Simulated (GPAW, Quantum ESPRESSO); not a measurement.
# Ti K-edge XANES of LaTiO3 (Pm-3m), part 2 of 4

Do two independent programs agree on the Ti K edge of LaTiO3 (Pm-3m)? The same cell and functional are run with XSpectra and with GPAW.

Quantum ESPRESSO 7.5 and GPAW 26.7.0; core-hole supercells, plane-wave PAW LDA.

So far. Step 2 (Ground state of the crystal (Quantum ESPRESSO)): The mesh shows no gap, so the system is treated as a metal and the core electron is put at the Fermi level (neutral cell). Step 3 (Spectrum without a core hole, Ti atom 2 (Quantum …): Main maxima below 30 eV (height): 3.5 eV (0.30), 12.7 eV (2.41), 13.7 eV (2.37), 20.1 eV (2.36), 22.0 eV (2.58), 24.6 eV (2.46) and 30.0 eV (2.60). A K edge sees empty p states.

**6. The atom with a core hole (Quantum ESPRESSO)**

Level of this step: all-electron atom with a core hole and its PAW potential, LDA, scalar-relativistic (Quantum ESPRESSO).

The final state has one core electron fewer, so a PAW data set is made for an atom with that hole.

Ti.lda-nx-kjpaw-1sch.ld1.in reads:

```
&input
   title='Ti', zed=22., rel=1, iswitch=3, dft='PZ',
   config='1s1 2s2 2p6 3s2 3p6 4s2 4p0 3d3'
/
&inputp
   file_pseudopw='Ti.lda-nx-kjpaw-1sch.UPF', author='',
   lpaw=.true.,
   pseudotype=3,
   lloc=-1,
   rcloc=2.55,
   which_augfun='PSQ',
   rmatch_augfun_nc=.true.,
   nlcc=.true.,
   new_core_ps=.true.,
   rcore=1.3,
   tm=.true.,
   zval=5,
   lgipaw_reconstruction=.true., use_paw_as_gipaw=.true.
/
6
4S  1  0  2.00  0.00  2.00  2.75  0.0
4S  1  0  0.00  3.00  2.00  2.75  0.0
4P  2  1  0.00  0.00  2.00  2.75  0.0
4P  2  1  0.00  3.00  2.00  2.75  0.0
3D  3  2  3.00  0.00  1.20  2.30  0.0
3D  3  2  0.00  0.30  1.20  2.30  0.0
```

Run with:

```sh
ld1.x < Ti.lda-nx-kjpaw-1sch.ld1.in > Ti.lda-nx-kjpaw-1sch.ld1.out
```

What it wrote:

```text
     [... banner and references ...]
PAW data will be used for GIPAW calculation
     --------------------------- All-electron run ----------------------------

     Ti
     scalar relativistic calculation

     atomic number is 22.00
     dft =PZ   lsd =0 sic =0 latt =0  beta=0.20 tr2=1.0E-14
     Exchange-correlation= PZ
                           (   1   1   0   0   0   0   0)
     mesh =1177 r(mesh) = 100.37945 a.u. xmin = -7.00 dx = 0.01250
     1 Ry =  13.60569312 eV, c = 137.03599908

     n l     nl                  e(Ry)          e(Ha)          e(eV)
     1 0     1S 1( 1.00)      -374.7178      -187.3589     -5098.2948
     2 0     2S 1( 2.00)       -42.9237       -21.4619      -584.0067
     2 1     2P 1( 6.00)       -36.8948       -18.4474      -501.9799
[...]
final scf error:  6.8E-15 reached in  33 iterations

     Etot =   -1338.010109 Ry,    -669.005054 Ha,  -18204.554937 eV

     Ekin =    1346.381453 Ry,     673.190727 Ha,   18318.452881 eV
     Encl =   -3262.443540 Ry,   -1631.221770 Ha,  -44387.805635 eV
     Eh   =     646.983832 Ry,     323.491916 Ha,    8802.663471 eV
     Exc  =     -68.931854 Ry,     -34.465927 Ha,    -937.865654 eV

     normalization and overlap integrals

     s(1S/1S) =  1.000000  <r> =   0.0688  <r2> =    0.0063  r(max) =   0.0455
     s(1S/2S) = -0.002286
     s(1S/3S) = -0.000832
     s(1S/4S) = -0.000225
     s(2S/2S) =  1.000000  <r> =   0.3148  <r2> =    0.1171  r(max) =   0.2616
[...]
s(2P/2P) =  1.000000  <r> =   0.2756  <r2> =    0.0935  r(max) =   0.2089
     s(2P/3P) = -0.000380
     s(2P/4P) = -0.000075
     s(3S/3S) =  1.000000  <r> =   0.9657  <r2> =    1.0774  r(max) =   0.8365
[...]
Ekin =    1346.381453 Ry,     673.190727 Ha,   18318.452881 eV
     Encl =   -3262.443540 Ry,   -1631.221770 Ha,  -44387.805635 eV
     Eh   =     646.983832 Ry,     323.491916 Ha,    8802.663471 eV
     Exc  =     -68.931854 Ry,     -34.465927 Ha,    -937.865654 eV

     normalization and overlap integrals

[...]
s(2S/4S) = -0.000126
     s(2P/2P) =  1.000000  <r> =   0.2756  <r2> =    0.0935  r(max) =   0.2089
     s(2P/3P) = -0.000380
     s(2P/4P) = -0.000075
     s(3S/3S) =  1.000000  <r> =   0.9657  <r2> =    1.0774  r(max) =   0.8365
     s(3S/4S) = -0.000071
     s(3P/3P) =  1.000000  <r> =   1.0196  <r2> =    1.2276  r(max) =   0.8470
     s(3P/4P) = -0.000044
     s(4S/4S) =  1.000000  <r> =   3.3753  <r2> =   13.1721  r(max) =   2.7772
     s(4P/4P) =  1.000000  <r> =   4.6040  <r2> =   25.0284  r(max) =   3.6563
     s(3D/3D) =  1.000000  <r> =   1.4254  <r2> =    2.7477  r(max) =   0.8794

     ------------------------ End of All-electron run ------------------------

     ---------------------- Testing the pseudopotential ----------------------

     Ti
     scalar relativistic calculation

     atomic number is 22.00   valence charge is  5.00
     dft = SLA  PZ   NOGX NOGC   lsd =0 sic =0 latt =0  beta=0.20 tr2=1.0E-14
     mesh =1177 r(mesh) = 100.37945 xmin = -7.00 dx = 0.01250

     n l     nl             e AE (Ry)        e PS (Ry)    De AE-PS (Ry)
[...]
2 1     4P   1( 0.00)       -0.11621       -0.11621       -0.00000
     3 2     3D   1( 3.00)       -0.41875       -0.41875        0.00000

     eps = 3.2E-18  iter =  4

     Etot =   -1338.010109 Ry,    -669.005054 Ha,  -18204.554937 eV
     Etotps =   -75.760071 Ry,     -37.880035 Ha,   -1030.768272 eV

     Ekin =      31.303198 Ry,      15.651599 Ha,     425.901701 eV
     Encl =     -49.203353 Ry,     -24.601676 Ha,    -669.445716 eV
     Ehrt =      11.071937 Ry,       5.535969 Ha,     150.641378 eV
     Ecxc =     -68.931853 Ry,     -34.465926 Ha,    -937.865634 eV
     (Ecc =     -16.136390 Ry,      -8.068195 Ha,    -219.546775 eV)

     ---------------------- End of pseudopotential test ----------------------
```

It took 0.87 s on 1 MPI rank of Arm Neoverse N1, shared host; peak memory 0.12 GiB.

Removing the core electron and adding it to the valence shell costs the free atom 4972.0 eV.

**7. Supercell with XCH, Ti atom 2 (Quantum ESPRESSO)**

The holes are 5.5 Å apart. The excited electron is kept in the cell, where it fills the lowest empty states and screens the hole.

scf.in reads:

```
&control
   calculation='scf', prefix='x', pseudo_dir='../pp', outdir='tmp', tprnfor=.true.
/
&system
   ibrav=0, nat=10, ntyp=4, nbnd=42
   ecutwfc=75, ecutrho=560
   occupations='smearing', smearing='mv', degauss=0.015
/
&electrons
   conv_thr=1.0e-07, electron_maxstep=120
   mixing_beta=0.5
/
ATOMIC_SPECIES
La 1.0 La.lda-spfn-kjpaw.UPF
Ti0 1.0 Ti.lda-nx-kjpaw-1sch.UPF
Ti 1.0 Ti.lda-nx-kjpaw.UPF
O 1.0 O.lda-n-kjpaw.UPF
CELL_PARAMETERS angstrom
  3.92000000 0.00000000 3.92000000
  0.00000000 3.92000000 3.92000000
  -3.92000000 0.00000000 3.92000000
ATOMIC_POSITIONS crystal
La   0.00000000 0.00000000 0.00000000
La   0.50000000 0.00000000 0.50000000
Ti0  0.25000000 0.50000000 0.75000000
Ti   0.75000000 0.50000000 0.25000000
O    0.50000000 0.00000000 0.00000000
O    0.00000000 0.00000000 0.50000000
O    0.00000000 0.50000000 0.00000000
O    0.50000000 0.50000000 0.50000000
O    0.00000000 0.50000000 0.50000000
O    0.50000000 0.50000000 0.00000000
K_POINTS automatic
7 7 7 0 0 0
```

Run with:

```sh
OMP_NUM_THREADS=1 mpirun --oversubscribe --bind-to none -np 4 pw.x -nk 4 -in scf.in > scf.out
```

What it wrote:

```text
     [... banner and references ...]
[banner, memory and clock lines left out]
using ibrav=0 with symmetry is DISCOURAGED, use correct ibrav instead

     G-vector sticks info

     bravais-lattice index     =            0
     lattice parameter (alat)  =      10.4761  a.u.
     unit-cell volume          =     812.9892 (a.u.)^3
     number of atoms/cell      =           10
     number of atomic types    =            4
     number of electrons       =        67.00
     number of Kohn-Sham states=           42
     kinetic-energy cutoff     =      75.0000  Ry
     charge density cutoff     =     560.0000  Ry
     scf convergence threshold =      1.0E-07
     mixing beta               =       0.5000
     number of iterations used =            8  plain     mixing
     Exchange-correlation= SLA  PZ   NOGX NOGC
                           (   1   1   0   0   0   0   0)

     celldm(1)=  10.476107  celldm(2)=   0.000000  celldm(3)=   0.000000
     celldm(4)=   0.000000  celldm(5)=   0.000000  celldm(6)=   0.000000

     crystal axes: (cart. coord. in units of alat)
               a(1) = (   0.707107   0.000000   0.707107 )
               a(2) = (   0.000000   0.707107   0.707107 )
               a(3) = (  -0.707107   0.000000   0.707107 )

     reciprocal axes: (cart. coord. in units 2 pi/alat)
               b(1) = (  0.707107 -0.707107  0.707107 )
               b(2) = (  0.000000  1.414214 -0.000000 )
               b(3) = ( -0.707107 -0.707107  0.707107 )

     PseudoPot. #1 for La:     Pseudo is Projector augmented-wave + core cor, Zval = 11.0

     PseudoPot. #2 for Ti:     Pseudo is Projector augmented-wave + core cor, Zval =  5.0

[...]
iteration # 24     ecut=    75.00 Ry     beta= 0.50
     Davidson diagonalization with overlap
     ethr =  2.35E-10,  avg # of iterations =  7.3

     End of self-consistent calculation

          k = 0.0000 0.0000 0.0000 (  8873 PWs)   bands (ev):

   -20.3419 -20.1887  -6.8995  -5.9037  -5.9037  -5.7939  -5.7939  -5.7939
    -4.3808  -4.3808  -4.3808  -3.8768  -3.8768  -3.8768   5.5099   6.4732
     6.4732   6.9466   6.9466   6.9466   7.3635   7.3635   7.3635   8.6295
     8.6295   8.6295   9.8853   9.8853   9.8853   9.9288   9.9288   9.9288
    12.3759  12.3759  12.3759  13.3960  13.3960  14.4256  14.4257  14.4259
    14.6660  14.8197

     [... bands of 19 further k-points ...]

     the Fermi energy is    13.4121 ev

!    total energy              =   -1296.84452548 Ry
     total all-electron energy =    -37890.149335 Ry
     estimated scf accuracy    <          6.8E-09 Ry
     smearing contrib. (-TS)   =      -0.00105018 Ry
     internal energy E=F+TS    =   -1296.84347530 Ry

     The total energy is F=E-TS. E is the sum of the following terms:
     one-electron contribution =      -5.74256807 Ry
     hartree contribution      =      56.85493316 Ry
     xc contribution           =    -231.12261592 Ry
     ewald contribution        =    -312.93519650 Ry
     one-center paw contrib.   =    -803.89802798 Ry

     convergence has been achieved in  24 iterations

     Forces acting on atoms (cartesian axes, Ry/au):

     atom    1 type  1   force =    -0.00000000    0.00000000   -0.00000000
     atom    2 type  1   force =     0.00000000    0.00000000    0.00000000
     atom    3 type  2   force =     0.00000000    0.00000000    0.00000000
[...]
atom    9 type  4   force =    -0.00000000    0.00000000    0.01309969
     atom   10 type  4   force =    -0.00000000   -0.00000000   -0.01309969

     Total force =     0.032088     Total SCF correction =     0.000073

     XML data file, charge density, pseudopotentials, collected wavefunctions
```

The job ended after 5.5 min (4 MPI ranks; peak memory 0.62 GiB; 22 min of CPU time).

Energy with the hole: -515521.744 eV, cores included.

**8. Spectrum with XCH, Ti atom 2 (Quantum ESPRESSO)**

The Lanczos recursion gives the spectrum without computing empty bands; each polarisation needs a run of its own on the full k mesh. xe0 is set between filled and empty states, and states below it are cut, here at the Fermi level, which holds the excited electron. The file of filecore holds the core orbital, taken from the hole-free data set.

xspectra.in reads:

```
&input_xspectra
   calculation='xanes_dipole', edge='K'
   prefix='x', outdir='tmp', xiabs=2, xe0=13.4121
   xonly_plot=.false., x_save_file='xanes.sav'
   xniter=3000, xcheck_conv=20, xerror=0.005
   xcoordcrys=.false., xepsilon(1)=1, xepsilon(2)=0, xepsilon(3)=0
/
&plot
   xnepoint=352, xemin=-10, xemax=45, terminator=.true., cut_occ_states=.true.
   xgamma=0.47
/
&pseudos
   filecore='../Ti.wfc'
/
&cut_occ
   cut_desmooth=0.1, cut_stepl=0.05, cut_stepu=0.05, cut_ierror=1e-5
/
6 6 6 0 0 0
```

Run with:

```sh
OMP_NUM_THREADS=1 mpirun --oversubscribe --bind-to none -np 4 xspectra.x -nk 4 -in xspectra.in > xspectra.out
```

What it wrote:

```text
     [... banner and references ...]
Reading input_file

     calculation: xanes_dipole

     xepsilon  [cartesian coordinates]:   1.000000   0.000000   0.000000

     xonly_plot: FALSE
        => complete calculation: Lanczos + spectrum plot

     filecore (core-wavefunction file): ../Ti.wfc

     main plot parameters:
        cut_occ_states: TRUE
        gamma_mode:  constant
        -> using xgamma [eV]:  0.47
        xemin [eV]: -10.00
        xemax [eV]:  45.00
        xnepoint:  352
        xe0 [eV]:  13.412100 (energy zero read in input file)

     WARNING: variable ef_r is obsolete

                      Reading SCF save directory: x.save

     tmp/x.save/

     Exchange-correlation= PZ
                           (   1   1   0   0   0   0   0)

     G-vector sticks info

                           Getting the Fermi energy

     From SCF save directory:
        ehomo [eV]:   13.7769 (highest occupied level)
        elumo [eV]:   13.7783 (lowest occupied level)
        ef    [eV]:   13.7769

     -> ef (in eV) will be written in x_save_file

                           Energy zero of the spectrum

     -> ef will NOT be used as energy zero of the spectrum
       (because xe0 read in input file)

     G-vector sticks info

     bravais-lattice index     =            0
     lattice parameter (alat)  =      10.4761  a.u.
     unit-cell volume          =     812.9892 (a.u.)^3
     number of atoms/cell      =           10
     number of atomic types    =            4
     number of electrons       =        67.00
     number of Kohn-Sham states=           42
     kinetic-energy cutoff     =      75.0000  Ry
     charge density cutoff     =     560.0000  Ry
     Exchange-correlation= PZ
                           (   1   1   0   0   0   0   0)

     celldm(1)=  10.476107  celldm(2)=   0.000000  celldm(3)=   0.000000
     celldm(4)=   0.000000  celldm(5)=   0.000000  celldm(6)=   0.000000

     crystal axes: (cart. coord. in units of alat)
               a(1) = (   0.707107   0.000000   0.707107 )
               a(2) = (   0.000000   0.707107   0.707107 )
               a(3) = (  -0.707107   0.000000   0.707107 )

     reciprocal axes: (cart. coord. in units 2 pi/alat)
               b(1) = (  0.707107 -0.707107  0.707107 )
               b(2) = (  0.000000  1.414214 -0.000000 )
               b(3) = ( -0.707107 -0.707107  0.707107 )

     PseudoPot. #1 for La:     Pseudo is Projector augmented-wave + core cor, Zval = 11.0

     PseudoPot. #2 for Ti:     Pseudo is Projector augmented-wave + core cor, Zval =  5.0

     PseudoPot. #3 for Ti:     Pseudo is Projector augmented-wave + core cor, Zval =  4.0

     ../pp/O.lda-n-kjpaw.UPF
     Pseudo is Projector augmented-wave + core cor, Zval =  6.0
     Shape of augmentation charge: PSQ
     Using radial grid of 1095 points,  4 beta functions with:
                l(1) =   0
                l(2) =   0
                l(3) =   1
                l(4) =   1
     Q(r) pseudized with 0 coefficients

     atomic species   valence    mass     pseudopotential
     La               11.00     1.00000     La( 1.00)
     Ti0               5.00     1.00000     Ti( 1.00)
     Ti                4.00     1.00000     Ti( 1.00)
     O                 6.00     1.00000     O ( 1.00)

     48 Sym. Ops., with inversion, found

   Cartesian axes

     site n.     atom                  positions (alat units)
         1        La     tau(   1) = (   0.0000000   0.0000000   0.0000000  )
         2        La     tau(   2) = (   0.0000000   0.0000000   0.7071068  )
         3        Ti0    tau(   3) = (  -0.3535534   0.3535534   1.0606602  )
         4        Ti     tau(   4) = (   0.3535534   0.3535534   1.0606602  )
         5        O      tau(   5) = (   0.3535534   0.0000000   0.3535534  )
         6        O      tau(   6) = (  -0.3535534   0.0000000   0.3535534  )
         7        O      tau(   7) = (   0.0000000   0.3535534   0.3535534  )
         8        O      tau(   8) = (   0.0000000   0.3535534   1.0606602  )
         9        O      tau(   9) = (  -0.3535534   0.3535534   0.7071068  )
        10        O      tau(  10) = (   0.3535534   0.3535534   0.7071068  )

     number of k points=   216  Marzari-Vanderbilt smearing, width (Ry)=  0.0150

     Number of k-points >= 100: set verbosity='high' to print them.

     Dense  grid:   182015 G-vectors     FFT dimensions: (  80,  80,  80)

     Smooth grid:    71297 G-vectors     FFT dimensions: (  60,  60,  60)

     The potential is recalculated from file :
     tmp/x.save/charge-density

     Starting wfcs are   82 atomic wfcs
     Checking if some PAW data can be deallocated...

               Reading core wavefunction file for the absorbing atom

     ../Ti.wfc successfully read

                              Attributing the PAW radii
                     for the absorbing atom [units: Bohr radius]

        PAW proj 1: r_paw(l= 0)= 4.12  (1.5*r_cut)
        PAW proj 2: r_paw(l= 0)= 4.12  (1.5*r_cut)
        PAW proj 3: r_paw(l= 1)= 4.12  (1.5*r_cut)
        PAW proj 4: r_paw(l= 1)= 4.12  (1.5*r_cut)
        PAW proj 5: r_paw(l= 2)= 3.45  (1.5*r_cut)
        PAW proj 6: r_paw(l= 2)= 3.45  (1.5*r_cut)

        NB: The calculation will not necessary use all these r_paw values.
            - For a edge in the electric-dipole approximation,
              only the r_paw(l=1) values are used.
            - For a K edge in the electric-quadrupole approximation,
              only the r_paw(l=2) values are used.

            - For a L2 or L3 edge in the electric-quadrupole approximation,

              all projectors (s, p and d) are used.

                          Starting XANES calculation
                     in the electric dipole approximation

     Method of calculation based on the Lanczos recursion algorithm
        - STEP 1: Construction of a kpoint-dependent Lanczos basis,
          in which the Hamiltonian is tridiagonal (each 'iter'
          corresponds to the calculation of one more Lanczos vector)
        - STEP 2: Calculation of the cross-section as a continued fraction
          averaged over the k-points.

     ... Begin STEP 1 ...

        Radial transition matrix element(s) used in the calculation of the
        initial vector of the Lanczos basis (|tilde{phi}_abs> normalized)
        | For PAW proj. (l=1) #1: radial matrix element =   0.005710984
        | For PAW proj. (l=1) #2: radial matrix element =   0.009600194

NB: the    54 k-point are not all listed below because npool=  4
        |-------------------------------------------------------------
        ! k-point #     1:  ( 0.0000,  0.0000,  0.0000),  0.0093,   1
        |-------------------------------------------------------------
 okvan= T
        |   Norm of the initial Lanczos vector: 0.69706617E-02
        |   Estimated error at iter     20:   1.00723997
        |   Estimated error at iter     40:   0.81776817
        |   Estimated error at iter     60:   0.69038478
        |   Estimated error at iter     80:   0.10339790
        |   Estimated error at iter    100:   0.21785832
[...]
!   => CONVERGED at iter    140 with error=  0.00102771
        |-------------------------------------------------------------
        ! k-point #     2:  (-0.1179, -0.1179,  0.1179),  0.0093,   1
        |-------------------------------------------------------------
 okvan= T
        |   Norm of the initial Lanczos vector: 0.69706620E-02
[...]
!   => CONVERGED at iter    480 with error=  0.00327284
        |-------------------------------------------------------------
     [... 51 further k-points ...]
        ! k-point #    54:  (-0.4714, -0.2357,  0.7071),  0.0093,   1
        |-------------------------------------------------------------
 okvan= T
        |   Norm of the initial Lanczos vector: 0.69706617E-02
[...]
|   Estimated error at iter    380:   0.00827162
        |   Estimated error at iter    400:   0.01746508
        |   Estimated error at iter    420:   0.00542371
        !   => CONVERGED at iter    440 with error=  0.00486862

     Results of STEP 1 successfully written in x_save_file
     x_save_file name:
     ->  xanes.sav
     x_save_file version:  2

     ... End STEP 1 ...

     ... Begin STEP 2 ...

     The spectrum is calculated using the following parameters:
        xe0 [eV]:   13.4121
        the occupied states are elimintate from the spectrum
        xemin [eV]: -10.00
        xemax [eV]:  45.00
        xnepoint:  352
        constant broadening parameter [eV]:    0.470
        Core level energy [eV]:  -4966.
         (from electron binding energy of neutral atoms in X-ray data booklet)

     Cross-section successfully written in xanes.dat

     ... End STEP 2 ...

                                END JOB XSpectra
```

Run time: 8.4 min. Hardware: 4 MPI ranks; peak memory 0.51 GiB.

The Ti K spectrum, Ti atom 2, excited-electron core hole (neutral cell) (energy from the energy zero of the input (xe0, at the border of filled and empty states); intensity scaled to a mean of 1 over the first 20 eV; the points at xe0, where the cut of filled states can leave a spike, are interpolated):

```tsv
E (eV)	intensity
-2.0	0.02
-1.5	0.03
-1.0	0.03
-0.5	0.03
0.0	0.04
0.5	0.06
1.0	0.08
1.5	0.10
2.0	0.13
2.5	0.17
3.0	0.18
3.5	0.20
4.0	0.31
4.5	0.36
5.0	0.28
5.5	0.18
6.0	0.13
6.5	0.12
7.0	0.13
7.5	0.15
8.0	0.17
8.5	0.20
9.0	0.22
9.5	0.30
10.0	0.42
10.5	0.55
11.0	0.85
11.5	1.41
12.0	2.05
12.5	2.32
13.0	2.41
13.5	2.36
14.0	2.42
14.5	2.32
15.0	2.03
15.5	1.82
16.0	1.76
16.5	1.82
17.0	2.15
17.5	2.28
18.0	1.81
18.5	1.59
19.0	1.47
19.5	1.71
20.0	2.15
20.5	2.33
21.0	2.08
21.5	2.09
22.0	2.09
22.5	1.99
23.0	2.15
23.5	2.04
24.0	1.97
24.5	2.32
25.0	2.03
25.5	1.80
26.0	1.89
26.5	2.10
27.0	2.17
27.5	2.10
28.0	1.99
28.5	1.85
29.0	2.16
29.5	2.23
30.0	2.20
30.5	1.93
31.0	1.93
31.5	1.95
32.0	1.94
```

Main maxima below 30 eV (height): 4.4 eV (0.37), 13.0 eV (2.42), 14.0 eV (2.42), 17.4 eV (2.31), 20.4 eV (2.37), 24.5 eV (2.33) and 29.3 eV (2.27). 

The total-energy difference is 4971.74 eV. One term is added: -22.68 eV, since the hole is spin-paired here and a spin-polarised one costs that much less in the free atom (computed apart). The photon energy is then 4949.06 eV. The tabulated edge of the element is 4966 eV. The functional leaves an error in such absolute values: in the free atom LDA prices this hole 13.2 eV below PBE (computed apart), and PBE is itself good to a few eV.

(Part 2 of 4 ends here.)

[Banner, clock and machine lines of the logs are left out without a mark of their own.]

[Logs are printed without paths, hosts, clocks, repeated set-up lines and the standing remarks that a program may print on its own settings, such as how far it seeks lower states.]

[Hosts, paths, dates, database ids (printed as entryN), source tags and the programs' standing remarks are cut or masked in the printed files.]

[Lists of maxima count a maximum above −3 eV only where it reaches 4 % of the highest in the window and stands out from its surroundings by 2 % of it (1.5 % where it reaches 55 %); shoulders and weaker maxima are passed over, and of the rest the first, up to two pre-edge ones and the few strongest are named.]
